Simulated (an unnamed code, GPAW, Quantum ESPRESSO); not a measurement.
# Bands by layer and vacuum level of the (010) face of P (16-atom slab), part 9 of 9

Aim: the bands that angle-resolved photoemission would see on the (010) face of P (16-atom slab), and the vacuum level.

What experiments report for this system:
- Relaxation, buckling: height difference between P1 and P2 top surface atoms: 0.05 Å (photoelectron diffraction; cleaved commercial single crystal in vacuum; uncertainty equals the value, consistent with zero; only subtle R-factor improvement, several local minima). “Surface Structure Determination of Black Phosphorus Using Photoelectron Diffraction”, 2015, arxiv:1511.02668.

unnamed code, Quantum ESPRESSO 7.5 and GPAW 26.7.0; DFT, PBEsol, plane-wave PAW, default files, scalar-relativistic (the session's first sound run).

So far, work function, upper face (eV): step 3 (relaxing the atoms, PBEsol) 4.46; step 4 (bands by layer, PBEsol) 4.42; step 6 (Quantum ESPRESSO: planar potential) 4.42; step 9 (the same cell in GPAW, PBEsol, GPAW) 4.42.

## (10) GPAW with atomic orbitals (continued)

Level of this step: DFT, PBEsol, PAW datasets of GPAW, numerical atomic orbitals (LCAO), scalar-relativistic (GPAW).

Peaks of A(k,E) at the labelled points: for each region the eleven nearest the zero at most, each over 6 % of that point's highest, and the highest may be left out; weight and spread sum the levels within three half widths or 0.3 eV, so near peaks share levels. Peaks of the spectral function, the first 40 of 80 rows:

```
point  weight on  E (eV)  A (1/eV)  weight near the peak  rms spread of levels (eV)
    X      total   -5.54     11.38                     8                      0.078
    X      total   -3.48     13.85                    12                      0.243
    X      total    0.62     13.24                    14                      0.262
    X      total    1.14     12.79                    14                      0.267
    X      total    2.94     1.876                     1                          0
    X        top   -5.52     2.962                 1.997                      0.064
    X        top   -3.46     3.393                 2.853                      0.245
    X        top   -2.86     2.197                 2.062                      0.208
    X        top   -2.68     2.225                 2.062                      0.208
    X        top    0.66      3.18                 4.014                      0.282
    X        top    1.18     3.507                 3.392                      0.251
    X        top    2.92     0.393                   0.2                          0
    X     middle   -5.58     4.355                 3.149                      0.085
    X     middle   -3.52     5.235                 3.924                      0.175
    X     middle   -3.12     3.046                 4.752                      0.279
    X     middle    -2.5     2.063                 1.654                        0.2
    X     middle    0.58     5.069                 4.365                      0.225
    X     middle    1.12     4.149                  5.64                      0.282
    X     middle    2.94      0.78                 0.429                          0
    Γ      total   -6.26     3.026                     3                      0.346
    Γ      total   -5.14     7.181                     7                      0.232
    Γ      total   -4.36      6.79                     5                      0.209
    Γ      total   -2.56     7.712                     8                      0.287
    Γ      total    -1.4     2.647                     2                      0.215
    Γ      total   -0.98     2.622                     2                      0.215
    Γ      total    0.04     4.699                     5                      0.347
    Γ      total    0.76      8.16                     7                      0.186
    Γ      total    2.04     5.907                     4                      0.107
    Γ      total    2.84     6.135                     4                      0.076
    Γ        top   -5.14     1.857                 1.748                      0.211
    Γ        top   -4.34     1.726                 1.202                      0.199
    Γ        top   -2.54      2.21                 2.009                       0.25
    Γ        top   -1.38     0.525                 0.472                      0.199
    Γ        top   -0.98     0.759                 0.472                      0.199
    Γ        top   -0.34     0.925                 0.782                       0.19
    Γ        top    0.02     1.116                 1.315                      0.351
    Γ        top    0.78     1.873                 1.727                      0.203
    Γ        top    2.04     1.544                 1.003                      0.093
    Γ        top    2.86     1.576                     1                      0.066
    Γ     middle   -5.14     2.552                  2.43                      0.243
```

The planar mean, electrostatic potential oscillates, so the rows of the table below give means over windows of 2.57 Å about each position, cut where the curve ends. Its maxima inside the range that stand out by 2 % of the span (Å: eV): 7.7: -1.13, 10.2: 3.09, 12.8: -1.10, 15.4: 3.33, 18.1: -1.10, 20.7: 3.09, 23.1: -1.13. Its minima: 6.6: -21.1, 8.7: -21.1, 11.8: -21.1, 13.8: -21.2, 17.0: -21.2, 19.1: -21.1, 22.2: -21.1, 24.2: -21.1.

From the Fermi level. Table of planar mean, electrostatic potential by z; means over each step:

```
z (Å)  planar mean, electrostatic potential (eV)
 1.28                                       4.25
 3.85                                       4.18
 6.42                                      -6.98
 8.99                                      -6.92
11.56                                      -7.08
14.13                                      -6.90
16.70                                      -6.87
19.27                                      -7.11
21.84                                      -6.89
24.41                                      -7.01
26.98                                       4.18
29.55                                       4.25
```

The DOS has structure finer than the step of the table below, so its rows give means over 0.5 eV, whole bins alone (the curve runs from -17.4 to 0.85 eV). Peaks (eV: height): -13.25: 9.31, -9.95: 9.13, -5.95: 11.7, -4.15: 12.6, -3.75: 10.9, -2.55: 9.77, -1.95: 12.9.

Table of DOS by E, zero at the Fermi level; means over each step:

```
E (eV)  DOS (states/eV/cell)
 -17.0                     0
 -16.5               0.00510
 -16.0                  1.55
 -15.5                  3.00
 -15.0                  3.04
 -14.5                  3.83
 -14.0                  4.86
 -13.5                  4.28
 -13.0                  6.28
 -12.5                  3.31
 -12.0                  1.79
 -11.5                  1.32
 -11.0                  1.27
 -10.5                  6.27
 -10.0                  7.42
  -9.5                  3.47
  -9.0                  3.26
  -8.5                  2.72
  -8.0                  1.34
  -7.5                  2.19
  -7.0                  4.34
  -6.5                  6.82
  -6.0                  8.94
  -5.5                  8.79
  -5.0                  6.84
  -4.5                  7.33
  -4.0                  10.8
  -3.5                  8.60
  -3.0                  6.90
  -2.5                  8.64
  -2.0                  10.2
  -1.5                  7.05
  -1.0                  2.84
  -0.5                 0.534
   0.0                  1.04
   0.5                  5.01
```

Levels are drawn here with a half width of 0.2 eV, so heights of A(k,E) don't compare between steps with other widths.

## (11) One cell, several programs

Same cell, functional and SCF mesh; potentials, basis and cutoffs are each program's own. Levels count from each run's own zero. The LCAO run uses a double-zeta polarised basis, which isn't converged: its levels can miss those of plane waves by tenths of an eV or more, filled ones included.

```
                             quantity  unnamed    QE   GPAW  GPAW LCAO
ionisation potential, upper face (eV)    4.45   4.44   4.45          -
                      level at X (eV)    0.53   0.53   0.53       0.53
                      level at X (eV)    0.58   0.58   0.57       0.55
                      level at X (eV)    0.65   0.65   0.64       0.64
                      level at X (eV)    0.69   0.69   0.69       0.70
                      level at Γ (eV)   -0.26  -0.26  -0.26      -0.36
                      level at Γ (eV)    0.00   0.00   0.00       0.00
                      level at Γ (eV)    0.14   0.14   0.14       0.04
                      level at Γ (eV)    0.46   0.46   0.46       0.46
                      level at Y (eV)   -1.38  -1.38  -1.38      -1.48
                      level at Y (eV)   -1.35  -1.35  -1.35      -1.48
                      level at Y (eV)    1.31   1.31   1.31       1.33
                      level at Y (eV)    1.32   1.32   1.32       1.33
```

## (12) Outcome

| Property | Result |
| --- | --- |
| work function | 4.42 eV |

**Reading.** The Fermi level of the (010) face of P (16-atom slab) lies 4.42 eV below the vacuum. Only the strongest levels a point were stored, too few to count surface states. At 21.2 eV the valence spectrum has its highest listed peaks within 10.8 eV at 1.9 eV (P 3p), 4.0 eV (P 3p), 4.7 eV (P 3p), 5.6 eV (P 3p) and 6.3 eV (P 3p). At 1486.7 eV the valence spectrum has its highest listed peaks within 17.2 eV at 9.8 eV (P 3s), 10.2 eV (P 3s), 13.0 eV (P 3s), 13.7 eV (P 3s) and 15.0 eV (P 3s). The shell named is the one with most of the intensity, cross sections included, not always the one with most states there. In the main run, from 1486.7 eV towards hard X-rays the P 3s share grows by 17 points, as its cross section falls more slowly with photon energy than those of the shells it gains on. The plane-wave programs agree on the ionisation potential, upper face to 0.01 eV. Over the 12 levels in this table, those of QE differ from the unnamed code's by 0.002 eV on average and 0.004 eV at most, matching each to the nearest level within 0.3 eV. Over the 12 levels in this table, those of GPAW differ from the unnamed code's by 0.000 eV on average and 0.001 eV at most, matching each to the nearest level within 0.3 eV. Over the 12 levels in this table, those of GPAW LCAO differ from the unnamed code's by 0.042 eV on average and 0.129 eV at most, matching each to the nearest level within 0.3 eV. No difference from the measured values is worked out, since they weren't matched one to one with these outputs. The k-mesh shows a small opening between filled and empty bands, but along the path they come within 0.05 eV of each other or close in steeply between the sampled points, which is below what this mesh and smearing resolve, so no gap is quoted; energies count from the top of the filled bands on the mesh, a little under the Fermi level.

Wall times in the study that this comes from, which may hold more runs than are used here (P, 16 atoms), on shared hosts:

| program | run | level | k-mesh | cutoff | hardware | wall time |
| --- | --- | --- | --- | --- | --- | --- |
| unnamed code | SCF, states at listed k-points, fields at the nuclei and DOS | PBEsol | 8×6×1 | 420 eV | 8 threads of Arm Neoverse V2 | 15 s |

Each time is that of one step. Some steps read the files of earlier runs, which need not all be listed here.

[Logs are printed without paths, hosts, clocks, repeated set-up lines and the standing remarks that a program may print on its own settings, such as how far it seeks lower states.]

[Hosts, paths, dates, database ids (printed as entryN), source tags and the programs' standing remarks are cut or masked in the printed files.]

[Maps of the electrostatic potential energy from the unnamed code leave out the sawtooth potential of an applied field or a dipole correction, so their vacuum need not be flat; work functions include it.]
